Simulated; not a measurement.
# CaWO4 (I4_1/a): the host for defect calculations

Aim: the runs on the perfect crystal CaWO4 (I4_1/a) that a defect calculation needs first.

Main program and level: unnamed code; plane-wave PAW DFT, r2SCAN; relaxation of the host's cell and atoms, in the first sound run; inputs show where later runs differ.

## 1. The starting structure

It takes space group I4_1/a (No. 88, tetragonal). The conventional cell has a = 5.256 Å, b = 5.256 Å, c = 11.349 Å, α = 90.00°, β = 90.00°, γ = 90.00°. Ca has 8 O at 2.44 to 2.47 Å nearest. Nearest to W lie 4 O at 1.80 Å. Nearest to O lie 1 W at 1.80 Å and 2 Ca at 2.44 to 2.47 Å. Farther neighbours and most contacts between anions are not listed.

## 2. Host cell relaxation

Cell and atoms are relaxed together, until forces and stress fall under their thresholds.

cell/input.yaml reads:

```yaml
crystal:
  lattice:
    - [-2.6279967, 2.6279967, 5.6743406]
    - [2.6279967, -2.6279967, 5.6743406]
    - [2.6279967, 2.6279967, -5.6743406]
  atoms:
    - { symbol: Ca, position: [0.25, 0.75, 0.5] }
    - { symbol: Ca, position: [0.5, 0.5, 0.0] }
    - { symbol: W, position: [0.75, 0.25, 0.5] }
    - { symbol: W, position: [0.0, 0.0, 0.0] }
    - { symbol: O, position: [0.15531108, 0.75900123, 0.08703817] }
    - { symbol: O, position: [0.67196306, 0.06827291, 0.91296183] }
    - { symbol: O, position: [0.59468892, 0.49099877, 0.41296183] }
    - { symbol: O, position: [0.07803694, 0.18172709, 0.58703817] }
    - { symbol: O, position: [0.50900123, 0.92196306, 0.10369015] }
    - { symbol: O, position: [0.81827291, 0.40531108, 0.89630985] }
    - { symbol: O, position: [0.24099877, 0.32803694, 0.39630985] }
    - { symbol: O, position: [0.93172709, 0.84468892, 0.60369015] }
basis:
  ecutwfc: 500
  xc_grid: 2
hamiltonian:
  xc: r2scan
kpoints:
  mp_grid: { grid: [8, 8, 8] }
scf:
  occupations: { method: fixed }
  max_iter: 100
relax:
  f_tol: 0.005
  max_steps: 60
  cell: {}
output:
  forces: true
  stress: true
checkpoint:
  write: "../cell.run"
  compress: false
  write_wavefunctions: false
  write_every: 100000
```

Command:

```bash
> dft run input.yaml --threads 4 --pin off --max-ram 7536MiB --backend cpu --events-out ev --progress --plain --runs-dir out
```

Numbers of over 12 decimals in the logs are rounded to 6 here.

What it wrote:

```text
[... repeated set-up lines and file paths are left out, and long positions are rounded to six places ...]
Engine: dft, x86_64-unknown-linux-gnu
Pseudopotentials: kind: paw
Pseudopotential: Ca, paw, valence charge 10, recommended cutoff 500 eV (meta_gga), Ca.paw
Pseudopotential: W, paw, valence charge 14, recommended cutoff 500 eV (meta_gga), W.paw
Pseudopotential: O, paw, valence charge 6, recommended cutoff 500 eV (meta_gga), O.paw
Functional definition: r2SCAN
  parameter k0 = 0.174
  parameter k1 = 0.065
  parameter a1 = 4.9479
  exchange = r2scan_x(k0 = k0, k1 = k1, a1 = a1)
  correlation = r2scan_c
Crystal: 12 atoms, lattice volume = 156.756 Å³
Basis set: ecut = 500 eV, 4037 PW (Γ), exchange–correlation on 100×100×100 points (8 copies of the dense FFT grid, shifted against one another)
Bands: 60, of which v1, the nominal top of the filled ones, is band 48 counted from 1 (47 counted from 0)
Symmetry: 8 space group operations
Space group: I41/a (ITA 88), of the structure as read, at distance tolerance 5.4e-5 Å
k-points: 78 of 512
Non-local potential: Ca, projectors of the file, l = 0: 3, l = 1: 2, l = 2: 2
Non-local potential: W, projectors of the file, l = 0: 3, l = 1: 2, l = 2: 2, l = 3: 1
Non-local potential: O, projectors of the file, l = 0: 2, l = 1: 2, l = 2: 1
PAW form: soft (Blöchl's): semilocal exchange-correlation on the pseudo side does not see the compensation charge
PAW frozen core: Ca, regenerated for the run's functional (the file was generated under x = pbe(κ = 0.804, μ = 0.219515), c = pbe(β = 0.066725))
PAW frozen core: W, regenerated for the run's functional (the file was generated under x = pbe(κ = 0.804, μ = 0.219515), c = pbe(β = 0.066725))
PAW frozen core: O, regenerated for the run's functional (the file was generated under x = pbe(κ = 0.804, μ = 0.219515), c = pbe(β = 0.066725))
PAW one-centre angular grid: Ca, 302 points (default); XC on 160 Gauss nodes
PAW one-centre angular grid: W, 590 points (default); XC on 160 Gauss nodes
PAW one-centre angular grid: O, 302 points (default); XC on 160 Gauss nodes
Initial density: superposition of atomic densities (neutral atoms: chi_scale 0, normalization atom), corrected by the library's trained network
Initial wavefunctions: pseudopotential atomic-orbital guess
Functional: x = r2scan, c = r2scan; τ floored in thin density (d = 2e-4 eV/Å³)
SCF iter   1: F=—  HF=-29000.139659 eV  |F-HF|=—  |Δ(HF+E_count)|=         —  Δρ=9.78e-3  dr2=1.93e-1  dr2_τ=7.64e-1  ethr=1.77e-3  ⟨swp⟩=5.0  Hψ=16181  notcnv=0  defer=743
preconditioner: auto → Resta (q_TF=auto, 2.514 Å⁻¹)  ε∞=4.0  [insulator: Δε(μ)=4.668 eV  Ē_g=14.824 eV  n_scr=36 (ndim 8)  ℏωp=25.9 eV  f_vac=0.040  ε∞_Penn≈4.0]
SCF iter   2: F=—  HF=-29000.301805 eV  |F-HF|=—  |Δ(HF+E_count)|=   1.62e-1  Δρ=5.40e-3  dr2=1.62e-2  dr2_τ=1.33e-2  ethr=2.01e-4  ⟨swp⟩=2.0  Hψ=7978  notcnv=0  defer=754
SCF iter   3: F=—  HF=-29000.301783 eV  |F-HF|=—  |Δ(HF+E_count)|=   2.20e-5  Δρ=2.48e-3  dr2=5.76e-3  dr2_τ=4.90e-4  ethr=1.68e-5  ⟨swp⟩=2.0  Hψ=6088  notcnv=0  defer=468
automatic band count: iteration 3 solves 56 bands in place of 60: the levels show a gap, and the empty bands left out lie too high to hold charge; the band table lists the bands solved (type scf.n_extra_bands for more)
SCF iter   4: F=—  HF=-29000.301312 eV  |F-HF|=—  |Δ(HF+E_count)|=   4.71e-4  Δρ=4.06e-4  dr2=1.75e-4  dr2_τ=3.14e-5  ethr=6.00e-6  ⟨swp⟩=2.0  Hψ=7312  notcnv=0  defer=468
SCF iter   5: F=—  HF=-29000.301359 eV  |F-HF|=—  |Δ(HF+E_count)|=   4.77e-5  Δρ=1.05e-4  dr2=2.28e-5  dr2_τ=1.70e-6  ethr=1.82e-7  ⟨swp⟩=3.0  Hψ=9180  notcnv=0  defer=313
SCF iter   6: F=—  HF=-29000.301442 eV  |F-HF|=—  |Δ(HF+E_count)|=   8.33e-5  Δρ=1.65e-5  dr2=3.78e-7  dr2_τ=5.64e-8  ethr=2.37e-8  ⟨swp⟩=2.0  Hψ=5780  notcnv=0  defer=312
SCF iter   7: F=-29000.301443 eV  HF=-29000.301443 eV  |F-HF|=1.26e-8  |Δ(HF+E_count)|=   3.16e-7  Δρ=3.77e-6  dr2=2.52e-8  dr2_τ=2.62e-9  ethr=1.04e-10  ⟨swp⟩=4.5  Hψ=14862  notcnv=0
SCF 1 converged in 7 iterations: F = -29000.301443 eV  dr2 = 2.52e-8
  greatest PAW one-centre occupation: 0.999 electrons in one spin orbital (limit 2), on the W atom at site 3 (counted from 0), in its partial waves of l = 0
relax step   1: F+E_penalty+E_count = -29000.30144282 eV  Δ(F+E_penalty+E_count) = +0.000e0 eV  max|allowed force component| = 3.104e-1 eV/Å  Δτ_max = 0.0000 Å  P = -2.386 GPa  Ω = 156.756 Å³  (7 SCF iters, dr2 threshold 1.00e-7 eV, accepted)
[... the SCF cycles and remarks between the steps are left out from here to the last step ...]
relax step   2: F+E_penalty+E_count = -29000.31971100 eV  Δ(F+E_penalty+E_count) = -1.827e-2 eV  max|allowed force component| = 2.024e-2 eV/Å  Δτ_max = 0.0055 Å  P = +0.174 GPa  Ω = 155.540 Å³  energy of the carried Pulay correction = +6.658e-4 eV  (6 SCF iters, dr2 threshold 1.20e-6 eV, accepted)
relax step   3: F+E_penalty+E_count = -29000.31989331 eV  Δ(F+E_penalty+E_count) = -1.823e-4 eV  max|allowed force component| = 1.071e-2 eV/Å  Δτ_max = 0.0078 Å  P = +0.043 GPa  Ω = 155.802 Å³  energy of the carried Pulay correction = +5.220e-4 eV  (6 SCF iters, dr2 threshold 9.56e-8 eV, accepted)
relax step   4: F+E_penalty+E_count = -29000.31993371 eV  Δ(F+E_penalty+E_count) = -4.039e-5 eV  max|allowed force component| = 9.524e-4 eV/Å  Δτ_max = 0.0025 Å  P = -0.021 GPa  Ω = 155.902 Å³  energy of the carried Pulay correction = +4.673e-4 eV  (5 SCF iters, dr2 threshold 7.16e-9 eV, accepted)
Initial wavefunctions: pseudopotential atomic-orbital guess (no wavefunctions were taken with the density)
iter 1 solved again at ethr=1.92e-8 eV; its pass at ethr=3.10e-3 eV (dr2=1.84e-5 eV) is discarded
SCF iter   1: F=—  HF=-29000.319350 eV  |F-HF|=—  |Δ(HF+E_count)|=         —  Δρ=1.94e-5  dr2=6.23e-8  dr2_τ=3.91e-7  ethr=1.92e-8  ⟨swp⟩=4.0  Hψ=30152  notcnv=0  defer=780
SCF iter   2: F=—  HF=-29000.319432 eV  |F-HF|=—  |Δ(HF+E_count)|=   8.20e-5  Δρ=1.01e-5  dr2=1.96e-8  dr2_τ=1.90e-8  ethr=6.49e-11  ⟨swp⟩=2.8  Hψ=7485  notcnv=0  defer=750
SCF iter   3: F=—  HF=-29000.319432 eV  |F-HF|=—  |Δ(HF+E_count)|=   3.06e-8  Δρ=2.86e-6  dr2=1.07e-8  dr2_τ=2.46e-9  ethr=2.04e-11  ⟨swp⟩=2.0  Hψ=6574  notcnv=0  defer=750
SCF iter   4: F=—  HF=-29000.319432 eV  |F-HF|=—  |Δ(HF+E_count)|=   1.64e-9  Δρ=3.47e-7  dr2=1.91e-10  dr2_τ=1.51e-11  ethr=1.11e-11  ⟨swp⟩=2.0  Hψ=5640  notcnv=0  defer=750
SCF iter   5: F=-29000.319432 eV  HF=-29000.319432 eV  |F-HF|=3.64e-12  |Δ(HF+E_count)|=  6.18e-11  Δρ=1.50e-7  dr2=3.78e-11  dr2_τ=3.76e-12  ethr=1.00e-12  ⟨swp⟩=5.0  Hψ=16144  notcnv=0
SCF 5 converged in 5 iterations: F = -29000.319432 eV  dr2 = 3.78e-11
relax step   5: F+E_penalty+E_count = -29000.31943229 eV  Δ(F+E_penalty+E_count) = +5.014e-4 eV  max|allowed force component| = 1.044e-3 eV/Å  Δτ_max = 0.0000 Å  P = -0.017 GPa  Ω = 155.902 Å³  stress off target by 1.70e-2 GPa  SCF on the basis re-selected at this cell (its energy is not comparable with the rows above)  (5 SCF iters)
basis re-selected at this cell: Δ(F+E_penalty+E_count) = +5.014e-4 eV, ΔP = +0.004 GPa vs the last step (what re-selecting the basis moved, of the pressure what is left beyond the Pulay correction that the steps carried, after the strain that the cell walked [...]
SCF converged after 5 iterations
Free energy (F): -29000.319432 eV
Harris-Foulkes:  -29000.319432 eV  (|F-HF|=3.64e-12)
Internal energy: -29000.319432 eV  (E = F + TS)
E sigma→0 (E₀):  -29000.319432 eV
Fermi energy:    6.920768 eV
--- Per-component energies (eV) ---
  E_band       = -881.956285
  E_kinetic    = 2861.679164
  E_local      = -6392.577549  (includes V_loc(G=0)·N_el)
  E_nonlocal   = 505.029878
  E_hartree    = 2235.959957
  E_xc         = -1357.767201
  E_vxc        = -1752.278990  (∫ρ·V_xc dr)
  E_paw        = -20191.844340  (= ΣΔE_a)
  E_vpaw       = -681.285839  (= ΣTr[D̂ρ^β])
  E_aug_tail   = 0.008091  (compensation charges beyond the density's cutoff)
  E_vtau       = 105.548951  (kinetic-family band-sum trace: ∫τ·v_τ [+ j·A + Jᵃ·Aᵃ] dr)
  E_ewald      = -6658.934678
  E_core_change = -1.872755  (= ΣΔE_core)
  E_smearing   = -0.000000  (= −TS)
  E_closure    = 0.000000  (closes the sum)
  Σ components = -29000.319432   (vs F -29000.319432, Δ=0.00e0)
--- Forces (eV/Å), atoms counted from 1 ---
  atom   1  Ca     0.00000000     0.00000000     0.00000000
  atom   2  Ca     0.00000000     0.00000000     0.00000000
  atom   3  W      0.00000000    -0.00000000     0.00000000
  atom   4  W      0.00000000     0.00000000     0.00000000
  atom   5  O      0.00005451     0.00104428    -0.00068812
  atom   6  O     -0.00005451    -0.00104428    -0.00068812
  atom   7  O     -0.00005451    -0.00104428     0.00068812
  atom   8  O      0.00005451     0.00104428     0.00068812
  atom   9  O     -0.00104428     0.00005451    -0.00068812
  atom  10  O      0.00104428    -0.00005451    -0.00068812
  atom  11  O      0.00104428    -0.00005451     0.00068812
  atom  12  O     -0.00104428     0.00005451     0.00068812
  max |Σ_I F_I| component: 2.82e-18 eV/Å
--- Stress (GPa, compression-positive) ---
       -0.017050      -0.000001       0.000000
        0.000001      -0.017050       0.000000
       -0.000000       0.000000      -0.016969
  P = ⅓ Tr σ = -0.0170 GPa (-0.170 kbar)
--- Relaxed structure (4 steps of the walk, 4 accepted, 1 SCFs on fresh bases) ---
  F+E_penalty+E_count = -29000.31943229 eV   max|allowed force component| = 1.044e-3 eV/Å   (the final SCF, on the basis selected at the relaxed cell)
  cell:  # Å, volume = 155.9017 Å³
    - [-2.621561, 2.621561, 5.671144]
    - [2.621561, -2.621561, 5.671144]
    - [2.621561, 2.621561, -5.671144]
  atoms:
    - { symbol: Ca, position: [0.25, 0.750000, 0.500000] }
    - { symbol: Ca, position: [0.500000, 0.500000, 0] }
    - { symbol: W, position: [0.750000, 0.25, 0.500000] }
    - { symbol: W, position: [0, 0, 0] }
    - { symbol: O, position: [0.155325, 0.760526, 0.087810] }
    - { symbol: O, position: [0.672716, 0.067515, 0.912190] }
    - { symbol: O, position: [0.594675, 0.489474, 0.412190] }
    - { symbol: O, position: [0.077284, 0.182485, 0.587810] }
    - { symbol: O, position: [0.510526, 0.922716, 0.105201] }
    - { symbol: O, position: [0.817515, 0.405325, 0.894799] }
    - { symbol: O, position: [0.239474, 0.327284, 0.394799] }
    - { symbol: O, position: [0.932485, 0.844675, 0.605201] }
```

The job ended after 56 s (4 threads of Intel Xeon Platinum 8375C at 2.90GHz (Ice Lake), shared host; peak memory 1.2 GiB; 3.7 min of CPU time).

Step by step:

```tsv
step	energy less that of the first step (eV)	largest force component (eV/Å)	pressure (GPa)	volume (Å³)
1	0.0000	0.3104	-2.39	156.76
2	-0.0183	0.0202	0.17	155.54
3	-0.0184	0.0107	0.04	155.80
4	-0.0185	0.0010	-0.02	155.90
5*	-0.0180	0.0010	-0.02	155.90
```

Relaxation steps marked * repeat the geometry before them on a plane-wave basis chosen anew for their cell, so energy and pressure can jump there.

Forces are held to the 8 operations that the run works with; a distortion that breaks them can't arise in this run.

```tsv
conventional cell, symmetrised	before	after	change
a (Å)	5.256	5.243	-0.2 %
b (Å)	5.256	5.243	-0.2 %
c (Å)	11.349	11.342	-0.1 %
volume (Å³/atom)	13.06	12.99	-0.5 %
```

Numbers from this step:

```
pressure : -0.01702 GPa
```

The relaxation ends with a largest force component of 0.0010 eV/Å and a pressure of -0.02 GPa.

## 3. Primitive cell on a dense mesh

A dense mesh gives the host's converged energy, against which the supercell's sampling is tested.

This step: plane-wave PAW DFT, r2SCAN; single point of the host's primitive cell on a dense mesh.

dense/input.yaml reads:

```yaml
crystal:
  lattice:
    - [-2.6215614951, 2.6215614951, 5.6711441492]
    - [2.6215614951, -2.6215614951, 5.6711441492]
    - [2.6215614951, 2.6215614951, -5.6711441492]
  atoms:
    - { symbol: Ca, position: [0.25, 0.75, 0.5] }
    - { symbol: Ca, position: [0.5, 0.5, 0.0] }
    - { symbol: W, position: [0.75, 0.25, 0.5] }
    - { symbol: W, position: [0.0, 0.0, 0.0] }
    - { symbol: O, position: [0.1553248846, 0.7605257443, 0.0878100127] }
    - { symbol: O, position: [0.6727157316, 0.0675148719, 0.9121899873] }
    - { symbol: O, position: [0.5946751154, 0.4894742557, 0.4121899873] }
    - { symbol: O, position: [0.0772842684, 0.1824851281, 0.5878100127] }
    - { symbol: O, position: [0.5105257443, 0.9227157316, 0.1052008597] }
    - { symbol: O, position: [0.8175148719, 0.4053248846, 0.8947991403] }
    - { symbol: O, position: [0.2394742557, 0.3272842684, 0.3947991403] }
    - { symbol: O, position: [0.9324851281, 0.8446751154, 0.6052008597] }
basis:
  ecutwfc: 500
  xc_grid: 2
hamiltonian:
  xc: r2scan
kpoints:
  mp_grid: { grid: [8, 8, 8] }
scf:
  occupations: { method: fermi_dirac, width: 0.01 }
  max_iter: 80
```

What it wrote:

```text
[...]
Crystal: 12 atoms, lattice volume = 155.902 Å³
Basis set: ecut = 500 eV, 4029 PW (Γ), exchange–correlation on 100×100×100 points (8 copies of the dense FFT grid, shifted against one another)
Bands: 60, of which v1, the nominal top of the filled ones, is band 48 counted from 1 (47 counted from 0)
Symmetry: 8 space group operations
[...]
k-points: 78 of 512
[...]
SCF iter   1: F=—  HF=-29000.152127 eV  |F-HF|=—  |Δ(HF+E_count)|=         —  Δρ=9.65e-3  dr2=1.84e-1  dr2_τ=7.92e-1  ethr=1.77e-3  ⟨swp⟩=7.6  Hψ=20407  notcnv=0  defer=14
[...]
SCF iter   7: F=-29000.319432 eV  HF=-29000.319432 eV  |F-HF|=9.34e-9  |Δ(HF+E_count)|=   3.02e-7  Δρ=3.65e-6  dr2=2.41e-8  dr2_τ=1.91e-9  ethr=1.62e-10  ⟨swp⟩=2.1  Hψ=8355  notcnv=0
SCF 1 converged in 7 iterations: F = -29000.319432 eV  dr2 = 2.41e-8
[...]
SCF converged after 7 iterations
Free energy (F): -29000.319432 eV
[...]
Internal energy: -29000.319432 eV  (E = F + TS)
E sigma→0 (E₀):  -29000.319432 eV
Fermi energy:    9.226266 eV
[...]
```

The job ended after 10 s (4 threads; peak memory 1.2 GiB).

## 4. Self-consistent run

This step: plane-wave PAW DFT, r2SCAN; single point of the defect-free supercell, a test of its k-points.

System of this step: CaWO4 (I4_1/a). The cell holds 48 atoms: 8 Ca, 8 W and 32 O. Cell: a = 7.415 Å, b = 7.415 Å, c = 11.342 Å, α = 90.0°, β = 90.0°, γ = 90.0°.

pristine.sampling/input.yaml reads:

```yaml
crystal:
  lattice:
    - [5.2431229901, 5.2431229901, 0.0]
    - [-5.2431229901, 5.2431229901, 0.0]
    - [0.0, 0.0, 11.3422882984]
  atoms:
    - { symbol: Ca, position: [0.25, 0.25, 0.75] }
    - { symbol: Ca, position: [0.25, 0.75, 0.25] }
    - { symbol: Ca, position: [0.75, 0.25, 0.25] }
    - { symbol: Ca, position: [0.75, 0.75, 0.75] }
    - { symbol: Ca, position: [0.0, 0.0, 0.5] }
    - { symbol: Ca, position: [0.0, 0.5, 0.0] }
    - { symbol: Ca, position: [0.5, 0.0, 0.0] }
    - { symbol: Ca, position: [0.5, 0.5, 0.5] }
    - { symbol: W, position: [0.25, 0.25, 0.25] }
    - { symbol: W, position: [0.25, 0.75, 0.75] }
    - { symbol: W, position: [0.75, 0.25, 0.75] }
    - { symbol: W, position: [0.75, 0.75, 0.25] }
    - { symbol: W, position: [0.0, 0.0, 0.0] }
    - { symbol: W, position: [0.0, 0.5, 0.5] }
    - { symbol: W, position: [0.5, 0.0, 0.5] }
    - { symbol: W, position: [0.5, 0.5, 0.0] }
    - { symbol: O, position: [0.0439050063, 0.1973995701, 0.9140203081] }
    - { symbol: O, position: [0.0439050063, 0.6973995701, 0.4140203081] }
    - { symbol: O, position: [0.5439050063, 0.1973995701, 0.4140203081] }
    - { symbol: O, position: [0.5439050063, 0.6973995701, 0.9140203081] }
    - { symbol: O, position: [0.4560949937, 0.3026004299, 0.9140203081] }
    - { symbol: O, position: [0.4560949937, 0.8026004299, 0.4140203081] }
    - { symbol: O, position: [0.9560949937, 0.3026004299, 0.4140203081] }
    - { symbol: O, position: [0.9560949937, 0.8026004299, 0.9140203081] }
    - { symbol: O, position: [0.2060949937, 0.0526004299, 0.3359796919] }
    - { symbol: O, position: [0.2060949937, 0.5526004299, 0.8359796919] }
    - { symbol: O, position: [0.7060949937, 0.0526004299, 0.8359796919] }
    - { symbol: O, position: [0.7060949937, 0.5526004299, 0.3359796919] }
    - { symbol: O, position: [0.2939050063, 0.4473995701, 0.3359796919] }
    - { symbol: O, position: [0.2939050063, 0.9473995701, 0.8359796919] }
    - { symbol: O, position: [0.7939050063, 0.4473995701, 0.8359796919] }
    - { symbol: O, position: [0.7939050063, 0.9473995701, 0.3359796919] }
    - { symbol: O, position: [0.0526004299, 0.2939050063, 0.1640203081] }
    - { symbol: O, position: [0.0526004299, 0.7939050063, 0.6640203081] }
    - { symbol: O, position: [0.5526004299, 0.2939050063, 0.6640203081] }
    - { symbol: O, position: [0.5526004299, 0.7939050063, 0.1640203081] }
    - { symbol: O, position: [0.4473995701, 0.2060949937, 0.1640203081] }
    - { symbol: O, position: [0.4473995701, 0.7060949937, 0.6640203081] }
    - { symbol: O, position: [0.9473995701, 0.2060949937, 0.6640203081] }
    - { symbol: O, position: [0.9473995701, 0.7060949937, 0.1640203081] }
    - { symbol: O, position: [0.1973995701, 0.4560949937, 0.5859796919] }
    - { symbol: O, position: [0.1973995701, 0.9560949937, 0.0859796919] }
    - { symbol: O, position: [0.6973995701, 0.4560949937, 0.0859796919] }
    - { symbol: O, position: [0.6973995701, 0.9560949937, 0.5859796919] }
    - { symbol: O, position: [0.3026004299, 0.0439050063, 0.5859796919] }
    - { symbol: O, position: [0.3026004299, 0.5439050063, 0.0859796919] }
    - { symbol: O, position: [0.8026004299, 0.0439050063, 0.0859796919] }
    - { symbol: O, position: [0.8026004299, 0.5439050063, 0.5859796919] }
basis:
  ecutwfc: 500
  xc_grid: 2
hamiltonian:
  xc: r2scan
kpoints:
  mp_grid: { grid: [1, 1, 1] }
scf:
  occupations: { method: fermi_dirac, width: 0.01 }
  max_iter: 80
```

What it wrote:

```text
[...]
Crystal: 48 atoms, lattice volume = 623.607 Å³
Basis set: ecut = 500 eV, 15865 PW (Γ), exchange–correlation on 120×120×180 points (8 copies of the dense FFT grid, shifted against one another)
Bands: 240, of which v1, the nominal top of the filled ones, is band 192 counted from 1 (191 counted from 0)
Symmetry: 32 space group operations
[...]
k-points: 1
[...]
SCF iter   1: F=—  HF=-115999.981381 eV  |F-HF|=—  |Δ(HF+E_count)|=         —  Δρ=1.04e-2  dr2=8.40e-1  dr2_τ=3.22e0  ethr=1.77e-3  ⟨swp⟩=6.0  Hψ=1016  notcnv=0  defer=16
[...]
SCF iter   7: F=-116000.629994 eV  HF=-116000.629994 eV  |F-HF|=3.95e-8  |Δ(HF+E_count)|=   1.08e-6  Δρ=4.03e-6  dr2=1.13e-7  dr2_τ=1.42e-8  ethr=1.62e-10  ⟨swp⟩=2.0  Hψ=418  notcnv=0
SCF 1 converged in 7 iterations: F = -116000.629994 eV  dr2 = 1.13e-7
[...]
SCF converged after 7 iterations
Free energy (F): -116000.629994 eV
[...]
Internal energy: -116000.629994 eV  (E = F + TS)
E sigma→0 (E₀):  -116000.629994 eV
Fermi energy:    9.235856 eV
[...]
```

Elapsed: 3.1 s, on 4 threads; peak memory 1.1 GiB; 11 s of CPU time.

Numbers from this step:

- energy over dense mesh: 0.01349 eV/atom

(Continued in part 2 of 3.)

[Logs are printed without paths, hosts, clocks, repeated set-up lines and the standing remarks that a program may print on its own settings, such as how far it seeks lower states.]

[Hosts, paths, dates, database ids (printed as entryN), source tags and the programs' standing remarks are cut or masked in the printed files.]

[Runs of the host that timed out are not shown.]

[For some hosts the program warned that the k-mesh of the response run may be too coarse for force constants and the static dielectric constant; such warnings are not always shown.]
